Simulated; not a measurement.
## S_Si in Si (Fd-3m), charge +1

Aim: the structure, spin and electronic states of S_Si in Si (Fd-3m) with charge +1. The model is a cell of 432 host atoms with 1 Si taken out and 1 S put in.

Calculated with an electronic-structure code; plane-wave PAW DFT, PBEsol; relaxation and single points of a defect supercell at fixed charge in a uniform background.

**1. Starting point**

The cell holds 432 atoms: 431 Si and 1 S. Its edges and angles: a = 23.052 Å, b = 23.052 Å, c = 23.052 Å, α = 60.0°, β = 60.0°, γ = 60.0°. It derives from Si (space group Fd-3m). Nearest the centre at fractional (0.458, 0.458, 0.625): S175 at 0.00 Å, Si176 at 2.35 Å, Si188 at 2.35 Å, Si248 at 2.35 Å, Si178 at 2.35 Å, Si103 at 3.84 Å, Si163 at 3.84 Å, Si105 at 3.84 Å. The cell carries charge +1.

Known beforehand: the electronic dielectric constant, 13.28, and the static one, 13.28, computed on the host (DFPT, PBEsol).

The cell's shortest repeat is 23.1 Å.

The total moment is held at 1 μB.

**2. Geometry, PBEsol**

Each atom starts 0.04 Å or so off its site in a random direction: a symmetric start keeps its symmetry, and would miss off-centre moves and Jahn–Teller distortions. Forces are taken at the zone centre alone. The cell holds 1 electron fewer than the neutral one, with a uniform background that keeps it neutral on the whole. The electron count is odd, so at least one spin is unpaired; this run locks the moment at 1 μB.

The input, qp1_M1.relax/input.yaml:

```yaml
crystal:
  lattice:
    - [0.0, 2.7167381, 2.7167381]
    - [2.7167381, 0.0, 2.7167381]
    - [2.7167381, 2.7167381, 0.0]
  atoms:
    - { symbol: Si, position: [0.75, 0.75, 0.75] }
    - { symbol: Si, position: [0.5, 0.5, 0.5] }
  supercell: [6, 6, 6]
  defects: [{ substitution: { at: 174, symbol: S } }]
total_charge: 1
basis:
  ecutwfc: 420
  xc_grid: 2
hamiltonian:
  xc: pbesol
  pseudopotentials: { kind: paw, paw: { folder: soft_1 }, xc_functional: pbe }
kpoints:
  mp_grid: { grid: [1, 1, 1] }
magnetization:
  spin_polarized: true
  initial_magnetization: 1
  spin_locking: { lock_magnetization: hard }
scf:
  occupations: { method: fixed }
  max_iter: 60
output:
  forces: true
  charged_corrections:
    epsilon: 13.28
    static_epsilon: 13.28
    defect_position: [0.458333, 0.458333, 0.625]
relax:
  f_tol: 0.02
  max_steps: 60
  random_displacement: { amplitude: 0.04, seed: 1560 }
checkpoint:
  write: "../qp1_M1.relax.run"
  compress: false
  write_wavefunctions: true
  write_every: 100000
```

On the command line:

```bash
dft run input.yaml --threads 32 --pin off --max-ram 84787MiB --backend cuda --events-out ev --progress --plain --runs-dir out --max-vram 78GiB
```

Numbers of over 12 decimals in the logs are rounded to 6 here.

The program printed:

```text
[... repeated set-up lines and file paths are left out, and long positions are rounded to six places ...]
Engine: dft, aarch64-unknown-linux-gnu
Pseudopotentials: kind: paw
Pseudopotential: Si, paw, valence charge 4, recommended cutoff 420 eV (normal), soft_1/Si.paw
Pseudopotential: S, paw, valence charge 6, recommended cutoff 420 eV (normal), soft_1/S.paw
Functional definition: PBEsol
  exchange = pbesol_x
  correlation = pbesol_c
[...]
Crystal: 432 atoms, lattice volume = 8662.177 Å³
Basis set: ecut = 420 eV, 169407 PW (Γ), exchange–correlation on 320×320×320 points (8 copies of the dense FFT grid, shifted against one another)
Bands: 1297, of which v1, the nominal top of the filled ones, is band 865 counted from 1 (864 counted from 0)
Symmetry: 1 space group operations
k-points: 1
Non-local potential: Si, projectors of the file, l = 0: 2, l = 1: 2, l = 2: 1
Non-local potential: S, projectors of the file, l = 0: 2, l = 1: 2, l = 2: 1
PAW form: soft (Blöchl's): semilocal exchange-correlation on the pseudo side does not see the compensation charge
PAW frozen core: Si, regenerated for the run's functional, and the local potential with it (the file was generated under x = pbe(κ = 0.804, μ = 0.219515), c = pbe(β = 0.066725))
PAW frozen core: S, regenerated for the run's functional, and the local potential with it (the file was generated under x = pbe(κ = 0.804, μ = 0.219515), c = pbe(β = 0.066725))
PAW one-centre angular grid: Si, 110 points (default); XC on 64 Gauss nodes
PAW one-centre angular grid: S, 110 points (default); XC on 64 Gauss nodes
Initial density: superposition of atomic densities (chi_scale 0.1, normalization cell, long waves kept (reshape's long-wave potential 0.19 eV rms))
Starting moments: Σ|m| = 1 μB on 432 of 432 sites
Initial wavefunctions: pseudopotential atomic-orbital guess
[...]
Functional: x = pbesol(κ = 0.804, μ = 0.123457), c = pbesol(β = 0.046)
SCF iter   1: F=—  HF=-268798.783227 eV  |Δ(HF+E_count)|=         —  Δρ=2.33e-2 (↑2.33e-2 ↓2.33e-2)  dr2=2.07e2  dr2_m=5.80e-4  M=1.000 μB ∫|m|=1.001 μB  Hψ=9216
preconditioner: auto → Resta (q_TF=auto, 2.086 Å⁻¹)  ε∞=5.2  [insulator: Δε(μ)=0.010 eV  Ē_g=8.122 eV  n_scr=1362 (ndim 8)  ℏωp=16.6 eV  f_vac=0.000  ε∞_Penn≈5.2]
spin=Collinear: Resta preconditioning applied to the charge; magnetization (m = ρ↑ − ρ↓) channel mixes plain (no charge-response kernel on spin).
SCF iter   2: F=—  HF=-268772.159558 eV  |Δ(HF+E_count)|=    2.66e1  Δρ=1.72e-2 (↑1.72e-2 ↓1.72e-2)  dr2=1.02e2  dr2_m=1.12e-3  M=1.000 μB ∫|m|=1.009 μB  Hψ=4387
[...]
SCF iter   9: F=-268744.232682 eV  HF=-268744.232682 eV  |Δ(HF+E_count)|=   6.11e-7  Δρ=1.59e-6 (↑1.59e-6 ↓1.23e-6)  dr2=1.11e-6  dr2_m=2.07e-8  M=1.000 μB ∫|m|=1.149 μB  Hψ=7355
SCF 1 converged in 9 iterations: F = -268744.232682 eV  dr2 = 1.11e-6
  greatest PAW one-centre occupation: 0.882 electrons in one spin orbital (limit 2), on the S atom at site 174 (counted from 0), in its partial waves of l = 0
relax step   1: F+E_penalty+E_count = -268744.23268230 eV  Δ(F+E_penalty+E_count) = +0.000e0 eV  max|allowed force component| = 1.014e0 eV/Å  Δτ_max = 0.0000 Å  (9 SCF iters, dr2 threshold 1.00e-5 eV, accepted)
[... the SCF cycles and remarks between the steps are left out from here to the last step ...]
relax step   2: F+E_penalty+E_count = -268748.67373089 eV  Δ(F+E_penalty+E_count) = -4.441e0 eV  max|allowed force component| = 3.153e-1 eV/Å  Δτ_max = 0.0759 Å  (6 SCF iters, dr2 threshold 6.42e-5 eV, accepted)
relax step   3: F+E_penalty+E_count = -268749.00792782 eV  Δ(F+E_penalty+E_count) = -3.342e-1 eV  max|allowed force component| = 1.528e-2 eV/Å  Δτ_max = 0.0451 Å  (6 SCF iters, dr2 threshold 6.21e-6 eV, accepted)
[...]
iter 1 solved again at ethr=9.46e-11 eV; its pass at ethr=3.10e-3 eV (dr2=1.64e-6 eV) is discarded
SCF iter   1: F=—  HF=-268749.007928 eV  |Δ(HF+E_count)|=         —  Δρ=1.65e-6 (↑1.65e-6 ↓1.60e-6)  dr2=1.64e-6  dr2_m=1.14e-8  M=1.000 μB ∫|m|=1.153 μB  Hψ=6474
[...]
SCF iter   2: F=—  HF=-268749.007928 eV  |Δ(HF+E_count)|=   3.17e-8  Δρ=1.22e-6 (↑1.22e-6 ↓1.19e-6)  dr2=7.31e-7  dr2_m=6.47e-9  M=1.000 μB ∫|m|=1.153 μB  Hψ=1748
SCF iter   3: F=-268749.007929 eV  HF=-268749.007929 eV  |Δ(HF+E_count)|=   1.14e-7  Δρ=2.83e-7 (↑2.83e-7 ↓2.74e-7)  dr2=4.42e-8  dr2_m=5.45e-10  M=1.000 μB ∫|m|=1.153 μB  Hψ=7778
SCF 4 converged in 3 iterations: F = -268749.007929 eV  dr2 = 4.42e-8
relax step   4: F+E_penalty+E_count = -268749.00792851 eV  Δ(F+E_penalty+E_count) = -6.926e-7 eV  max|allowed force component| = 1.525e-2 eV/Å  Δτ_max = 0.0000 Å  (3 SCF iters, accepted)
[...]
NSCF: frozen V_eff on 1 k-points
the band table was solved once a step of the walk had ended and its energy, with any forces and stress, was formed, with the checks that follow a solve (17566 applications of the Hamiltonian). They found nothing against the state; [...]
SCF converged after 3 iterations
Magnetization: 1.0000 μB (865.0000 up, 864.0000 down)
Absolute magnetization: 1.1558 μB (∫|ρ↑−ρ↓|, with the PAW one-centre terms)
Spin contamination: 0.0012 ħ² per cell (⟨S²⟩ above its minimum at these occupations)
Per-site moments (μB) at R_I (Å): [(8.428190670282402e-5, 0.970203), (1.5071467893226502e-5, 0.970230), (7.237559274613952e-5, 0.970273), [... 6 left out ...]
Free energy (F): -268749.007929 eV
Harris-Foulkes:  -268749.007929 eV  (|F-HF|=8.21e-9)
Internal energy: -268749.007929 eV  (E = F + TS)
E sigma→0 (E₀):  -268749.007929 eV
Fermi energy:    6.323910 (↑ 6.323910, ↓ 6.162521) eV
--- Per-component energies (eV) ---
  E_band       = 1855.705663
  E_kinetic    = 17563.421980
  E_local      = -10705.422663  (includes V_loc(G=0)·N_el)
  E_nonlocal   = 9906.443409
  E_hartree    = 3218.405600
  E_xc         = -24152.204368
  E_vxc        = -20641.068124  (∫ρ·V_xc dr)
  E_paw        = -215129.657826  (= ΣΔE_a)
  E_vpaw       = -704.495887  (= ΣTr[D̂ρ^β])
  E_aug_tail   = 0.016181  (compensation charges beyond the density's cutoff)
  E_ewald      = -49463.674853
  E_core_change = 13.664612  (= ΣΔE_core)
  E_smearing   = -0.000000  (= −TS)
  E_closure    = -0.000000  (closes the sum)
  E_deformation_potential = 12.533762  (in the stress; not in F)
  Σ components = -268749.007929   (vs F -268749.007929, Δ=0.00e0)
--- Forces (eV/Å), atoms counted from 1 ---
  atom   1  Si    -0.00476175     0.00722334     0.00445590
  atom   2  Si     0.00441470    -0.00392617     0.00260937
  [... 4 atoms left out ...]
  [... 426 more lines of this table ...]
  max |Σ_I F_I| component: 9.19e-6 eV/Å
--- Charged-cell corrections in eV (Makov–Payne, q = +1.000 e, ε = 13.280) ---
  F (periodic)     = -268749.007929  (uncorrected; the corrections below are reported, never added to it)
  E_corr1          = +0.076247  (monopole, q²α_M/2εL)
  F Makov-Payne    = -268748.931682  (F + E_corr1; no measured alignment; for a localised charge, not one spread in a band: unchecked)
  no potential alignment in this run, which stands beside a crystal: run the host's input off dft write-host-input, and read the two finished runs by dft place-levels (neither reads a slab, a wire or a sheet, whose cell leaves a vacuum)
--- Band table (eV) ---
  k-point 0 ↑: bands = ["-8.7012", "-5.8009", "-5.4708", "-5.4707", "-5.4703", "-5.4401", "-5.4399", "-5.4398", "-5.4307", "-5.4141", [... rest cut ...]
  k-point 0 ↓: bands = ["-8.6436", "-5.7991", "-5.4671", "-5.4670", "-5.4666", "-5.4389", "-5.4386", "-5.4385", "-5.4305", "-5.4100", [... rest cut ...]
--- Relaxed structure (4 steps of the walk, 4 accepted, 0 SCFs on fresh bases) ---
  F+E_penalty+E_count = -268749.00792851 eV   max|allowed force component| = 1.525e-2 eV/Å
  atoms:
    - { symbol: Si, position: [0.124867, 0.125054, 0.124955] }
    - { symbol: Si, position: [0.083273, 0.083337, 0.083302] }
    [... 4 atoms left out ...]
  [... 426 more lines of this table ...]
```

Elapsed: 27 s, on 1 × NVIDIA GB200 with 32 threads of Arm Neoverse V2, shared host; peak memory 11 GiB.

The steps of the relaxation:

```csv
step,energy less that of the first step (eV),largest force component (eV/Å)
1,0.0000,1.0137
2,-4.4410,0.3153
3,-4.7752,0.0153
4,-4.7752,0.0152
```

The atoms that moved most (Å, from the sites as typed, ahead of the random displacement):

```csv
atom,dx,dy,dz,length
Si248,-0.050,0.050,0.050,0.086
Si178,0.046,0.051,-0.050,0.085
Si188,0.048,-0.049,0.046,0.083
Si176,-0.047,-0.048,-0.048,0.083
Si165,-0.027,0.005,-0.004,0.028
Si103,0.028,-0.002,-0.003,0.028
Si115,0.002,-0.004,-0.027,0.028
Si247,0.027,0.003,0.002,0.027
```

The largest force component ends at 0.0152 eV/Å, within the tolerance of 0.02 eV/Å. The energy fell by 4.78 eV, counted from the randomly displaced start.

Neighbours of S175 at the end:

```csv
atom,distance (Å)
Si176,2.435
Si188,2.437
Si178,2.438
Si248,2.438
Si163,3.844
Si235,3.845
Si105,3.845
Si247,3.845
Si177,3.845
Si173,3.845
Si187,3.846
Si185,3.846
Si103,3.846
Si245,3.847
Si165,3.848
Si115,3.848
```

**3. Single point**

The input, qp1_M1.gamma/input.yaml:

```yaml
crystal:
  checkpoint: "../qp1_M1.relax.run"
  host: checkpoint
total_charge: 1
basis:
  ecutwfc: 420
  xc_grid: 2
hamiltonian:
  xc: pbesol
  pseudopotentials: { kind: paw, paw: { folder: soft_1 }, xc_functional: pbe }
kpoints:
  mp_grid: { grid: [1, 1, 1] }
magnetization:
  spin_polarized: true
  initial_magnetization: 1
  spin_locking: { lock_magnetization: hard }
scf:
  occupations: { method: fixed }
  max_iter: 60
output:
  forces: true
  charged_corrections:
    epsilon: 13.28
    static_epsilon: 13.28
    defect_position: [0.458333, 0.458333, 0.625]
  eigenvalues: true
checkpoint:
  read: "../qp1_M1.relax.run"
  write: "../qp1_M1.gamma.run"
  compress: false
  write_wavefunctions: false
  write_every: 100000
```

The program printed:

```text
[...]
crystal.checkpoint: the structure is that of <dir>, a `relax` run, at its step 4: its result, under pbesol at a charge of 1 e; 432 atoms read, 0 with a starting moment; crystal.structure_sha256 for this input is
[...]
device memory: the entry about to start is reckoned to put 45.9 GiB on a device that reports 178.6 GiB free (of which the cap on the GPU budget leaves the run 78.0 GiB)
GPU FFT provider: cuFFT
GPU libraries: cuBLAS 13.8.1, cuFFT 12.4.0, cuSOLVER 12.3.2
GPU matrix products: emulated (plane waves: as basis.precision tells), large ones in fixed point in workspaces of 1.00 GiB
Crystal: 432 atoms, lattice volume = 8662.177 Å³
Basis set: ecut = 420 eV, 169407 PW (Γ), exchange–correlation on 320×320×320 points (8 copies of the dense FFT grid, shifted against one another)
Bands: 1297, of which v1, the nominal top of the filled ones, is band 865 counted from 1 (864 counted from 0)
Symmetry: 1 space group operations
[...]
k-points: 1
[...]
Starting moments: Σ|m| = 1 μB on 432 of 432 sites; this step starts from the density that it was given
[...]
GPU buffer pool allocated for 4096000 grid points (all kernels)
GPU transforms: local potential and band sums: pruned to the plane-wave sphere, on 160×160×160
[...]
SCF iter   1: F=—  HF=-268749.007929 eV  |Δ(HF+E_count)|=         —  Δρ=2.83e-7 (↑2.83e-7 ↓2.74e-7)  dr2=4.42e-8  dr2_m=5.48e-10  M=1.000 μB ∫|m|=1.153 μB  Hψ=5969
[...]
SCF iter   2: F=-268749.007929 eV  HF=-268749.007929 eV  |Δ(HF+E_count)|=   6.40e-9  Δρ=2.24e-7 (↑2.24e-7 ↓2.17e-7)  dr2=2.67e-8  dr2_m=3.25e-10  M=1.000 μB ∫|m|=1.153 μB  Hψ=4595
SCF 1 converged in 2 iterations: F = -268749.007929 eV  dr2 = 2.67e-8
[...]
SCF converged after 2 iterations
Magnetization: 1.0000 μB (865.0000 up, 864.0000 down)
Absolute magnetization: 1.1558 μB (∫|ρ↑−ρ↓|, with the PAW one-centre terms)
[...]
Per-site moments (μB) at R_I (Å): [(8.425289761101563e-5, 0.970203), (1.5068272547064348e-5, 0.970230), (7.23326247274845e-5, 0.970273), [... 6 left out ...]
Free energy (F): -268749.007929 eV
[...]
Internal energy: -268749.007929 eV  (E = F + TS)
E sigma→0 (E₀):  -268749.007929 eV
Fermi energy:    6.323907 (↑ 6.323907, ↓ 6.162521) eV
[...]
--- Forces (eV/Å), atoms counted from 1 ---
  atom   1  Si    -0.00476297     0.00722272     0.00445657
  atom   2  Si     0.00441437    -0.00392587     0.00261059
  [... 4 atoms left out ...]
  [... 426 more lines of this table ...]
  max |Σ_I F_I| component: 9.42e-6 eV/Å
--- Charged-cell corrections in eV (Makov–Payne, q = +1.000 e, ε = 13.280) ---
[...]
E_corr1          = +0.076247  (monopole, q²α_M/2εL)
[...]
--- Band table (eV) ---
[...]
```

Run time: 8 s. Hardware: 1 × NVIDIA GB200 with 32 threads; peak memory 6.6 GiB.

The largest moments in the atoms' spheres: S175 0.04, Si188 0.04, Si248 0.04, Si178 0.04, Si176 0.04, Si198 0.00 μB.

[end of part 1 of 2]

[Logs are printed without paths, hosts, clocks, repeated set-up lines and the standing remarks that a program may print on its own settings, such as how far it seeks lower states.]

[Hosts, paths, dates, database ids (printed as entryN), source tags and the programs' standing remarks are cut or masked in the printed files.]

[A defect's name tells the site on which it was built; relaxed atoms can leave that site.]

[For some hosts the program warned that the k-mesh of the response run may be too coarse for force constants and the static dielectric constant; such warnings are not shown here.]
